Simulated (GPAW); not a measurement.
# Core-hole calculation of the O K edge in LiMoO2 (R-3m), part 2 of 3

What does one-electron theory with a core hole give for the O K edge of LiMoO2 (R-3m)?

GPAW 26.7.0; X-ray absorption from dipole matrix elements to empty bands, plane-wave PAW LDA.

So far. Step 2 (The field without a hole): The mesh shows no gap, so the system is treated as a metal and the core electron is put at the Fermi level (neutral cell). Step 3 (Spectrum without a core hole, O atom 2): Main maxima below 24 eV (height): 0.6 eV (0.67), 3.2 eV (3.04), 9.9 eV (1.78) and 13.5 eV (1.60). A K edge sees empty p states; the first features are O p mixed into the empty d states of the Mo neighbours, and the broad ones above probably into the cations' higher empty bands.

### Step 5. Spectrum with XCH, O atom 2

The holes are 6.8 Å apart. In GPAW the data set carries the hole's charge, so charge=0 means a charged cell and charge=-1 a neutral one. The excited electron is kept in the cell, where it fills the lowest empty states and screens the hole. After the field has converged, empty bands are computed with the density fixed and the dipole matrix elements are summed.

Contents of xas.py:

```python
import numpy as np
from ase import Atoms
from ase.parallel import parprint, paropen
from gpaw import GPAW, PW, FermiDirac, Mixer, MixerDif, setup_paths
from gpaw.test import gen
setup_paths.insert(0, '.')
gen('O', name='fch1s', xcname='LDA', corehole=(1, 0, 1), write_xml=True)
from gpaw.mpi import world
world.barrier()

atoms = Atoms('Mo7O14Li7',
    cell=[[4.15390524, -0.79941944, -5.34983415],
     [-2.76927016, -3.19767774, -5.34983415],
     [-1.38463508, 3.99709718, -5.34983415]],
    scaled_positions=[[0, 0, 0],
     [0.14285714, 0.57142857, 0.28571429],
     [0.57142857, 0.28571429, 0.14285714],
     [0.28571429, 0.14285714, 0.57142857],
     [0.71428571, 0.85714286, 0.42857143],
     [0.42857143, 0.71428571, 0.85714286],
     [0.85714286, 0.42857143, 0.71428571],
     [0.24639321, 0.24639321, 0.24639321],
     [0.38925035, 0.81782178, 0.5321075],
     [0.81782178, 0.5321075, 0.38925035],
     [0.5321075, 0.38925035, 0.81782178],
     [0.96067892, 0.10353607, 0.67496464],
     [0.67496464, 0.96067892, 0.10353607],
     [0.10353607, 0.67496464, 0.96067892],
     [0.75360679, 0.75360679, 0.75360679],
     [0.89646393, 0.32503536, 0.03932108],
     [0.32503536, 0.03932108, 0.89646393],
     [0.03932108, 0.89646393, 0.32503536],
     [0.4678925, 0.61074965, 0.18217822],
     [0.18217822, 0.4678925, 0.61074965],
     [0.61074965, 0.18217822, 0.4678925],
     [0.5, 0.5, 0.5],
     [0.64285714, 0.07142857, 0.78571429],
     [0.07142857, 0.78571429, 0.64285714],
     [0.78571429, 0.64285714, 0.07142857],
     [0.21428571, 0.35714286, 0.92857143],
     [0.92857143, 0.21428571, 0.35714286],
     [0.35714286, 0.92857143, 0.21428571]],
    pbc=True)
atoms.calc = calc = GPAW(legacy_gpaw=True, mode=PW(500, force_complex_dtype=True), xc='LDA', setups={7: 'fch1s'},
    kpts={'size': (3, 3, 3), 'gamma': True}, occupations=FermiDirac(0.1),
    charge=-1, mixer=Mixer(0.1, 5, 50), maxiter=150,
    convergence={'density': 0.0001, 'eigenstates': 1e-6}, txt='scf.txt')
energy = atoms.get_potential_energy() + calc.get_reference_energy()
ef = calc.get_fermi_level()
out = dict(energy=energy, fermi=ef, forces=atoms.get_forces().tolist())
parprint(f'all-electron energy {energy:.4f} eV, Fermi level {ef:.4f} eV')
ev = np.array([[calc.get_eigenvalues(k, s) for k in range(len(calc.get_ibz_k_points()))] for s in range(calc.get_number_of_spins())])
out['homo'], out['lumo'], out['counts'] = ev[ev < ef].max(), ev[ev > ef].min(), sorted(set((ev < ef).sum((0, 2)).tolist()))
out['filled'] = (ev[:, 0] < ef).sum(1).tolist()

from ase.units import Ha
from gpaw.xas import dipole_matrix_elements
nb = int(calc.get_number_of_electrons() / 2) + 186
top, nb = nb, nb + 8 + nb // 12
nscf = calc.fixed_density(kpts={'size': (4, 4, 4), 'gamma': True}, nbands=nb,
    convergence={'bands': top, 'eigenstates': 5e-3}, maxiter=60, txt='nscf.txt')
cell = atoms.cell.array
ops = [cell.T @ U.T @ np.linalg.inv(cell.T) for U in nscf.wfs.kd.symmetry.op_scc]
E = np.arange(-6, 34, 0.1)
fwhm = np.interp(E, [4, 25], [0.9, 3.5])
Y, X, zero, highest = 0, 0, 1e9, 1e9
for spin in range(nscf.get_number_of_spins()):
    wfs = nscf.wfs
    mine = wfs.bd.get_slice()  # this rank's bands
    A = dipole_matrix_elements(wfs.setups[7])
    eps = np.zeros((wfs.kd.nibzkpts, nb))
    d = np.zeros((3, A.shape[1], wfs.kd.nibzkpts, nb), complex)
    for kpt in wfs.kpt_u:
        if kpt.s == spin and 7 in kpt.P_ani:
            eps[kpt.k, mine] = kpt.eps_n * Ha
            d[:, :, kpt.k, mine] = (kpt.weight * wfs.nspins / 2) ** 0.5 * np.inner(A, kpt.P_ani[7])
    world.sum(eps)
    world.sum(d)
    T = np.einsum('amkn,bmkn->abkn', d, d.conj()).real
    T = sum(np.einsum('ai,ijkn,bj->abkn', R, T, R) for R in ops) / len(ops)
    empty = eps > ef
    zero, highest = min(zero, eps[empty].min()), min(highest, eps[:, top - 1].min())
    lines = [(eps, T, empty)] if spin == 0 else lines + [(eps, T, empty)]
for eps, T, empty in lines:
    f = np.einsum('aakn->akn', T).reshape(3, -1)
    x = eps.ravel() - zero
    w = np.interp(x, E, fwhm) / 2.35482
    g = np.exp(-0.5 * ((E[:, None] - x) / w) ** 2) / (w * (2 * np.pi) ** 0.5)
    Y = Y + (f * empty.ravel()) @ g.T
    X = X + (f * ~empty.ravel()) @ g.T
out.update(E=E.round(2).tolist(), xas=Y.tolist(), xes=X.tolist(), zero=zero, valid=highest - zero, nk=len(eps), nb=nb)
for i in range(0, len(E), 10):
    parprint(f'{E[i]:7.2f}', *(f'{v:10.3e}' for v in Y[:, i]))
import json
with paropen('out.json', 'w') as f:
    json.dump(out, f)
```

Command:

```sh
$ OMP_NUM_THREADS=1 mpirun -n 4 gpaw python xas.py
```

Numbers of over 12 decimals in the logs are rounded to 6 here.

The program printed:

```text
Input parameters:
  charge: -1
  convergence: {density: 0.0001,
                eigenstates: 1e-06}
  kpts: {gamma: True,
         size: (3, 3, 3)}
  maxiter: 150
  mixer: {backend: pulay,
          beta: 0.1,
          method: separate,
          nmaxold: 5,
          weight: 50}
  mode: {ecut: 500.0,
         force_complex_dtype: True,
         name: pw}
  occupations: {fixmagmom: False,
                name: fermi-dirac,
                width: 0.1}
  setups: {7: fch1s}

Initialize ...

[... PAW data sets ...]

Reference energy: -799375.999064  # eV

Spin-paired calculation

[... convergence settings ...]
Symmetries present (total): 1
  [... symmetry matrices ...]

27 k-points: 3 x 3 x 3 Monkhorst-Pack grid
14 k-points in the irreducible part of the Brillouin zone
       k-points in crystal coordinates                weights
   0:     0.00000000    0.00000000    0.00000000          1/27
   1:     0.00000000    0.00000000    0.33333333          2/27
   2:     0.00000000    0.33333333   -0.33333333          2/27
   3:     0.00000000    0.33333333    0.00000000          2/27
   4:     0.00000000    0.33333333    0.33333333          2/27
   5:     0.33333333   -0.33333333   -0.33333333          2/27
   6:     0.33333333   -0.33333333    0.00000000          2/27
   7:     0.33333333   -0.33333333    0.33333333          2/27
   8:     0.33333333    0.00000000   -0.33333333          2/27
   9:     0.33333333    0.00000000    0.00000000          2/27
          ...
  13:     0.33333333    0.33333333    0.33333333          2/27

Wave functions: Plane wave expansion
  Cutoff energy: 500.000 eV
  Number of coefficients (min, max): 6296, 6335
  Pulay-stress correction: 0.000000 eV/Ang^3 (de/decut=0.000000)
  Using FFTW library
  Wavefunction extrapolation:
    Improved wavefunction reuse through dual PAW basis

Occupation numbers: Fermi-Dirac:
  width: 0.1000  # eV

Eigensolver
   Davidson(niter=2)

Densities:
  Coarse grid: 36*36*36 grid
  Fine grid: 72*72*72 grid
  Total Charge: 0.000000

Density mixing:
  Method: separate
  Backend: pulay
  Linear mixing parameter: 0.1
  old densities: 5
  Width of damping distribution: 1.1
  Damping of long wavelength oscillations: 50

[... Hamiltonian set-up ...]
Number of atoms: 28
Number of atomic orbitals: 175
Number of bands in calculation: 118
Number of valence electrons: 190
Bands to converge: occupied

... initialized

Initializing position-dependent things.

Density initialized from atomic densities
Creating initial wave functions:
  118 bands from LCAO basis set

               Mo

               O
                Mo
                 O
            Mo    Mo
              Li    Li
        OLi    Oi    OLi
          O     O      O
           Li    Li
            OMo   OMo
              O
               Mo
               O

Atomic positions and initial magnetic moments

Positions:
   0 Mo     0.000000    0.000000    0.000000    ( 0.0000,  0.0000,  0.0000)
   1 Mo    -1.384635   -0.799419   -5.349834    ( 0.0000,  0.0000,  0.0000)
   2 Mo     1.384635   -0.799419   -5.349834    ( 0.0000,  0.0000,  0.0000)
   3 Mo     0.000000    1.598839   -5.349834    ( 0.0000,  0.0000,  0.0000)
   4 Mo    -0.000000   -1.598839  -10.699668    ( 0.0000,  0.0000,  0.0000)
   5 Mo    -1.384635    0.799419  -10.699668    ( 0.0000,  0.0000,  0.0000)
   6 Mo     1.384635    0.799419  -10.699668    ( 0.0000,  0.0000,  0.0000)
[...]
25 Li    -1.384635    2.398258   -8.024751    ( 0.0000,  0.0000,  0.0000)
  26 Li     2.769270    0.000000   -8.024751    ( 0.0000,  0.0000,  0.0000)
  27 Li    -1.384635   -2.398258   -8.024751    ( 0.0000,  0.0000,  0.0000)

Unit cell:
           periodic     x           y           z      points  spacing
  1. axis:    yes    4.153905   -0.799419   -5.349834    36     0.1639
  2. axis:    yes   -2.769270   -3.197678   -5.349834    36     0.1639
  3. axis:    yes   -1.384635    3.997097   -5.349834    36     0.1639

  Lengths:   6.820170   6.820170   6.820170
  Angles:   64.978588  64.978588  64.978588

Effective grid spacing dv^(1/3) = 0.1747

iter:   1  -292.447941
iter:   2  -267.470505   -0.38  -1.00
iter:   3  -253.326001   -0.25  -1.15
iter:   4  -252.127640   -0.75  -1.37
iter:   5  -253.145672   -1.13  -1.48
iter:   6  -251.531971   -1.14  -1.55
iter:   7  -252.446565   -1.17  -2.02
iter:   8  -251.380520   -2.07  -1.80
iter:   9  -251.297503   -2.22  -2.27
iter:  10  -251.292784c  -2.94  -2.70
iter:  11  -251.291723c  -4.04  -2.91
iter:  12  -251.291394c  -4.99  -3.30
iter:  13  -251.291257c  -5.55  -3.44
iter:  14  -251.291209c  -5.74  -3.57
iter:  15  -251.291194c  -5.99  -3.77
iter:  16  -251.291190c  -6.70c -4.05c

Converged after 16 iterations.

Dipole moment: (-0.000034, -0.000029, 0.818984) |e|*Ang

Energy contributions relative to reference atoms: (reference = -799375.999064)

Kinetic:        +44.568162
Potential:      -79.460823
External:        +0.000000
XC:            -213.681801
Entropy (-ST):   -0.308472
Local:           -2.562492
SIC:             +0.000000
--------------------------
Free energy:   -251.445426
Extrapolated:  -251.291190

Showing only first 2 kpts
 Kpt  Band  Eigenvalues  Occupancy
  0    93      9.75173    0.62816
  0    94      9.83390    0.33519
  0    95      9.83394    0.33506
  0    96      9.91513    0.16406

  1    93      9.23079    1.97641
  1    94      9.50174    1.69595
  1    95      9.60413    1.33409
[...]
Fermi level: 9.67362

No gap
No difference between direct/indirect transitions

Forces in eV/Ang:
  0 Mo    0.00000    0.00012    0.18261
  1 Mo   -1.22986   -0.75574   -1.81073
  2 Mo    1.26928   -0.68739   -1.81071
  3 Mo   -0.03942    1.44252   -1.81014
  4 Mo   -0.04420   -0.12422   -0.04378
  5 Mo   -0.08541    0.10062   -0.04385
  6 Mo    0.12962    0.02366   -0.04384
[...]
25 Li    0.00681   -0.54408    0.32375
 26 Li   -0.47459    0.26617    0.32375
 27 Li    0.46782    0.27787    0.32377
Scalar-relativistic atomic LDA calculation for O (Oxygen, Z=8)
Core hole in 1s state (1s occupation: 1.0)
300 radial gridpoints.
|------------------------------------------------|
|------------------------------------------------|
[... the atom generator's iteration count ...]

Energy contributions:
-------------------------
Kinetic:      +54.046737
XC:            -5.876031
Potential:   -102.458324
-------------------------
Total:        -54.287618

state      eigenvalue         ekin         rmax
-----------------------------------------------
1s^1.0 :   -21.731873    30.611423        0.127
2s^2.0 :    -1.594915     4.066245        0.801
2p^4.0 :    -1.067100     3.825706        0.682
-----------------------------------------------
(units: Bohr and Hartree)

Generating PAW setup
Kinetic energy of the core from tauc = 30.636371
Cutoffs:
rc(s)=1.300
rc(p)=1.130
rc(d)=1.170
rc(vbar)=1.300
rc(comp)=1.260
rc(nct)=1.300

Kinetic energy of the core states: 30.611423
Charge: 1.0
Core electrons: 1.0
Valence electrons: 6.0
Pseudo-core charge: 0.000198
Shape function alpha=6.299
Pseudo-electron charge 5.280306
state    eigenvalue         norm
--------------------------------
2s(2) :    -1.594915     1.065643
*s    :    -0.594915
2p(4) :    -1.067100     0.787205
*p    :    -0.067100
*d    :     0.000000
--------------------------------

Diagonalizing with gridspacing h=0.050

state   all-electron     PAW
-------------------------------
2s:      -1.594915    -1.596334
2p:      -1.067100    -1.073375
*d:                   -0.060686
*f:                   -0.013559
-------------------------------
all-electron energy -799627.2903 eV, Fermi level 9.6736 eV
[...]
31.00  8.507e-05  8.508e-05  5.908e-05
  32.00  8.484e-05  8.484e-05  5.480e-05
  33.00  7.711e-05  7.711e-05  4.813e-05
```

Elapsed: 5.2 min, on 4 MPI ranks of Intel Xeon 6975P-C (Granite Rapids), shared host; peak memory 0.97 GiB; 21 min of CPU time.

The O K spectrum, O atom 2, excited-electron core hole (neutral cell) (energy from the lowest empty level; intensity scaled to a mean of 1 over the first 20 eV; polarised curves are means over the symmetry-equivalent atoms):

```
E (eV)  isotropic  ε ⊥ c  ε ∥ c
 -2.00       0.00   0.00   0.00
 -1.25       0.00   0.00   0.00
 -0.50       0.09   0.09   0.08
  0.25       0.49   0.52   0.42
  1.00       0.49   0.56   0.35
  1.75       1.47   1.64   1.14
  2.50       2.98   2.97   3.01
  3.25       1.27   1.16   1.49
  4.00       0.35   0.26   0.54
  4.75       0.08   0.10   0.06
  5.50       0.31   0.36   0.19
  6.25       0.79   0.79   0.78
  7.00       1.18   0.91   1.73
  7.75       1.63   0.85   3.18
  8.50       1.96   1.18   3.53
  9.25       1.84   1.64   2.25
 10.00       1.53   1.72   1.14
 10.75       1.30   1.63   0.64
 11.50       1.24   1.62   0.49
 12.25       1.37   1.75   0.60
 13.00       1.37   1.70   0.71
 13.75       1.09   1.34   0.59
 14.50       0.77   0.95   0.40
 15.25       0.57   0.71   0.31
 16.00       0.49   0.59   0.30
 16.75       0.47   0.55   0.32
 17.50       0.47   0.54   0.33
 18.25       0.45   0.51   0.34
 19.00       0.40   0.43   0.35
 19.75       0.36   0.35   0.38
 20.50       0.35   0.29   0.47
 21.25       0.39   0.27   0.64
 22.00       0.48   0.30   0.85
 22.75       0.58   0.35   1.05
 23.50       0.67   0.43   1.16
 24.25       0.73   0.50   1.17
 25.00       0.77   0.57   1.16
 25.75       0.80   0.62   1.15
 26.50       0.82   0.67   1.13
 27.25       0.85   0.73   1.09
 28.00       0.89   0.82   1.02
 28.75       0.96   0.96   0.95
 29.50       1.05   1.11   0.93
 30.25       1.14   1.25   0.93
 31.00       1.19   1.33   0.92
 31.75       1.19   1.34   0.88
```

Main maxima below 24 eV (height): 2.4 eV (3.04), 8.6 eV (1.97) and 12.7 eV (1.41). 

The total-energy difference is 534.46 eV. One term is added: -8.83 eV, since the hole is spin-paired here and a spin-polarised one costs that much less in the free atom (computed apart). The photon energy is then 525.63 eV. The functional leaves an error in such absolute values: in the free atom LDA prices this hole 4.1 eV below PBE (computed apart), and PBE is itself good to a few eV.

### Step 6. Spectrum with HCH, O atom 2

The holes are 6.8 Å apart. The data set carries half a charge, which charge=0 leaves uncompensated but for the background. Half a hole is Slater's transition state, a compromise that weakens the attraction. After the field has converged, empty bands are computed with the density fixed and the dipole matrix elements are summed.

Changed against the first core-hole run: core hole from full to half.

Changes to xas.py since step 5:

```diff
@@ -6,3 +6,3 @@
 setup_paths.insert(0, '.')
-gen('O', name='fch1s', xcname='LDA', corehole=(1, 0, 1), write_xml=True)
+gen('O', name='hch1s', xcname='LDA', corehole=(1, 0, 0.5), write_xml=True)
 from gpaw.mpi import world
@@ -43,5 +43,5 @@
     pbc=True)
-atoms.calc = calc = GPAW(legacy_gpaw=True, mode=PW(500, force_complex_dtype=True), xc='LDA', setups={7: 'fch1s'},
+atoms.calc = calc = GPAW(legacy_gpaw=True, mode=PW(500, force_complex_dtype=True), xc='LDA', setups={7: 'hch1s'},
     kpts={'size': (3, 3, 3), 'gamma': True}, occupations=FermiDirac(0.1),
-    charge=-1, mixer=Mixer(0.1, 5, 50), maxiter=150,
+    charge=0, mixer=Mixer(0.1, 5, 50), maxiter=150,
     convergence={'density': 0.0001, 'eigenstates': 1e-6}, txt='scf.txt')
```

The program printed:

```text
Input parameters:
  convergence: {density: 0.0001,
                eigenstates: 1e-06}
  kpts: {gamma: True,
         size: (3, 3, 3)}
  maxiter: 150
  mixer: {backend: pulay,
          beta: 0.1,
          method: separate,
          nmaxold: 5,
          weight: 50}
  mode: {ecut: 500.0,
         force_complex_dtype: True,
         name: pw}
  occupations: {fixmagmom: False,
                name: fermi-dirac,
[...]
*p    :     0.332066
*d    :     0.000000
--------------------------------

Diagonalizing with gridspacing h=0.050

state   all-electron     PAW
-------------------------------
2s:      -1.207218    -1.208471
2p:      -0.667934    -0.672941
*d:                    0.000894
*f:                    0.033554
-------------------------------
all-electron energy -799907.1296 eV, Fermi level 9.4466 eV
[...]
32.00  9.174e-05  9.174e-05  6.596e-05
  33.00  9.007e-05  9.007e-05  5.890e-05
[key lines of the parts left out:]
Converged after 17 iterations.
Dipole moment: (-0.000015, -0.000017, 0.329053) |e|*Ang
Free energy:   -245.887526
Fermi level: 9.44657
```

Elapsed: 5.3 min, on 4 MPI ranks; peak memory 0.97 GiB; 21 min of CPU time.

| E (eV) | first run | this run |
| --- | --- | --- |
| -2.0 | 0.00 | 0.00 |
| -1.0 | 0.00 | 0.01 |
| 0.0 | 0.37 | 0.44 |
| 1.0 | 0.49 | 0.46 |
| 2.0 | 2.27 | 1.34 |
| 3.0 | 1.79 | 2.89 |
| 4.0 | 0.35 | 0.68 |
| 5.0 | 0.12 | 0.10 |
| 6.0 | 0.63 | 0.44 |
| 7.0 | 1.18 | 0.74 |
| 8.0 | 1.78 | 0.91 |
| 9.0 | 1.92 | 1.78 |
| 10.0 | 1.53 | 1.76 |
| 11.0 | 1.26 | 1.31 |
| 12.0 | 1.32 | 1.28 |
| 13.0 | 1.37 | 1.55 |
| 14.0 | 0.98 | 1.33 |
| 15.0 | 0.62 | 0.85 |
| 16.0 | 0.49 | 0.59 |
| 17.0 | 0.47 | 0.52 |
| 18.0 | 0.46 | 0.49 |
| 19.0 | 0.40 | 0.42 |
| 20.0 | 0.35 | 0.34 |
| 21.0 | 0.37 | 0.32 |
| 22.0 | 0.48 | 0.39 |
| 23.0 | 0.62 | 0.50 |
| 24.0 | 0.71 | 0.59 |
| 25.0 | 0.77 | 0.64 |
| 26.0 | 0.81 | 0.67 |
| 27.0 | 0.84 | 0.70 |
| 28.0 | 0.89 | 0.73 |
| 29.0 | 0.99 | 0.80 |
| 30.0 | 1.12 | 0.92 |
| 31.0 | 1.19 | 1.02 |
| 32.0 | 1.17 | 1.06 |

The scaled spectrum changes by 32 % r.m.s. A shift of +0.4 eV leaves 16 %. The highest intensity below 16 eV goes from 2.4 eV (3.04) to 2.8 eV (3.07).

[end of part 2 of 3]

[Banner, clock and machine lines of the logs are left out without a mark of their own.]

[Logs are printed without paths, hosts, clocks, repeated set-up lines and the standing remarks that a program may print on its own settings, such as how far it seeks lower states.]

[Hosts, paths, dates, database ids (printed as entryN), source tags and the programs' standing remarks are cut or masked in the printed files.]

[Lists of maxima count a maximum above −3 eV only where it reaches 4 % of the highest in the window and stands out from its surroundings by 2 % of it (1.5 % where it reaches 55 %); shoulders and weaker maxima are passed over, and of the rest the first, up to two pre-edge ones and the few strongest are named.]
